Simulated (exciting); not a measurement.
Consider BeSe, space group F-43m.

```xyz
2
Lattice="0.0000 2.5350 2.5350 2.5350 0.0000 2.5350 2.5350 2.5350 0.0000" Properties=species:S:1:pos:R:3 pbc="T T T"
Se    3.8025    3.8025    3.8025
Be    0.0000    0.0000    0.0000
```

Absorber: atom 1, with 4 Be at 2.20 Å (tetrahedral, site symmetry -43m). Method: exciting, all-electron LAPW+lo, LDA, exchange and screened direct term (singlet BSE), 5×5×5 shifted k points, 14 conduction bands, |G+q| up to 3 bohr⁻¹, full RPA screening with nempty = 34, Lorentzian half width 1.17 eV.

The database entry behind the starting cell differs from later determinations by our own check (about 1.3 % short), so it need not match the best structure at ambient conditions.

Q: What does the Se K spectrum look like, and is there a bound core exciton?

Bound core exciton? Undecided on this mesh: the first bright state (over 5 % of the brightest) lies at -0.08 eV from the Kohn–Sham onset; weaker or dark states reach down to -0.42 eV. Maxima (height): 2.7 eV (1.00).

Energy from the Kohn–Sham onset, core level to the lowest empty state found on the meshes used; Im ε in relative units:

```
E (eV)  Im ε
  -8.0  0.03
  -7.5  0.03
  -7.0  0.03
  -6.5  0.04
  -6.0  0.04
  -5.5  0.04
  -5.0  0.05
  -4.5  0.06
  -4.0  0.06
  -3.5  0.07
  -3.0  0.09
  -2.5  0.10
  -2.0  0.12
  -1.5  0.16
  -1.0  0.20
  -0.5  0.27
   0.0  0.38
   0.5  0.52
   1.0  0.68
   1.5  0.83
   2.0  0.94
   2.5  1.00
   3.0  0.99
   3.5  0.94
   4.0  0.90
   4.5  0.86
   5.0  0.82
   5.5  0.78
   6.0  0.74
   6.5  0.69
   7.0  0.66
   7.5  0.64
   8.0  0.62
   8.5  0.61
   9.0  0.59
   9.5  0.56
  10.0  0.54
  10.5  0.52
  11.0  0.51
  11.5  0.50
  12.0  0.49
  12.5  0.45
  13.0  0.41
  13.5  0.37
  14.0  0.34
  14.5  0.32
  15.0  0.30
  15.5  0.28
  16.0  0.27
  16.5  0.27
  17.0  0.28
  17.5  0.29
  18.0  0.29
  18.5  0.29
```

A mesh of 125 points doesn't converge binding energies. The kernel cutoff is low for a compact core orbital, so the effect of exchange is a lower bound. The zero comes from the shifted mesh, which comes near the band minimum without meeting it. The Kohn–Sham onset, 12475 eV, is no photon energy (tabulated edge of the element: 12658 eV): the scale needs a rigid shift. No quasiparticle correction widens the gap or stretches the bands. Vibrations and energy-dependent lifetimes are left out. The structure is a published determination, not relaxed.

Measured cost of this study's runs, whether or not they are used above (exciting, LDA, LAPW, BeSe, 2 atoms, k-mesh 5×5×5), all on 2 MPI ranks of Intel Xeon Platinum 8375C at 2.90GHz (Ice Lake), shared host:

| run | empty bands | runs | wall time |
| --- | --- | --- | --- |
| SCF | – | 2 | 12 s each |
| core-level BSE | 14 | 1 | 18 min |

Each time is that of one step. Some steps read the files of earlier runs, which need not all be listed here.

[Banner, clock and machine lines of the logs are left out without a mark of their own.]

[Logs are printed without paths, hosts, clocks, repeated set-up lines and the standing remarks that a program may print on its own settings, such as how far it seeks lower states.]

[Hosts, paths, dates, database ids (printed as entryN), source tags and the programs' standing remarks are cut or masked in the printed files.]
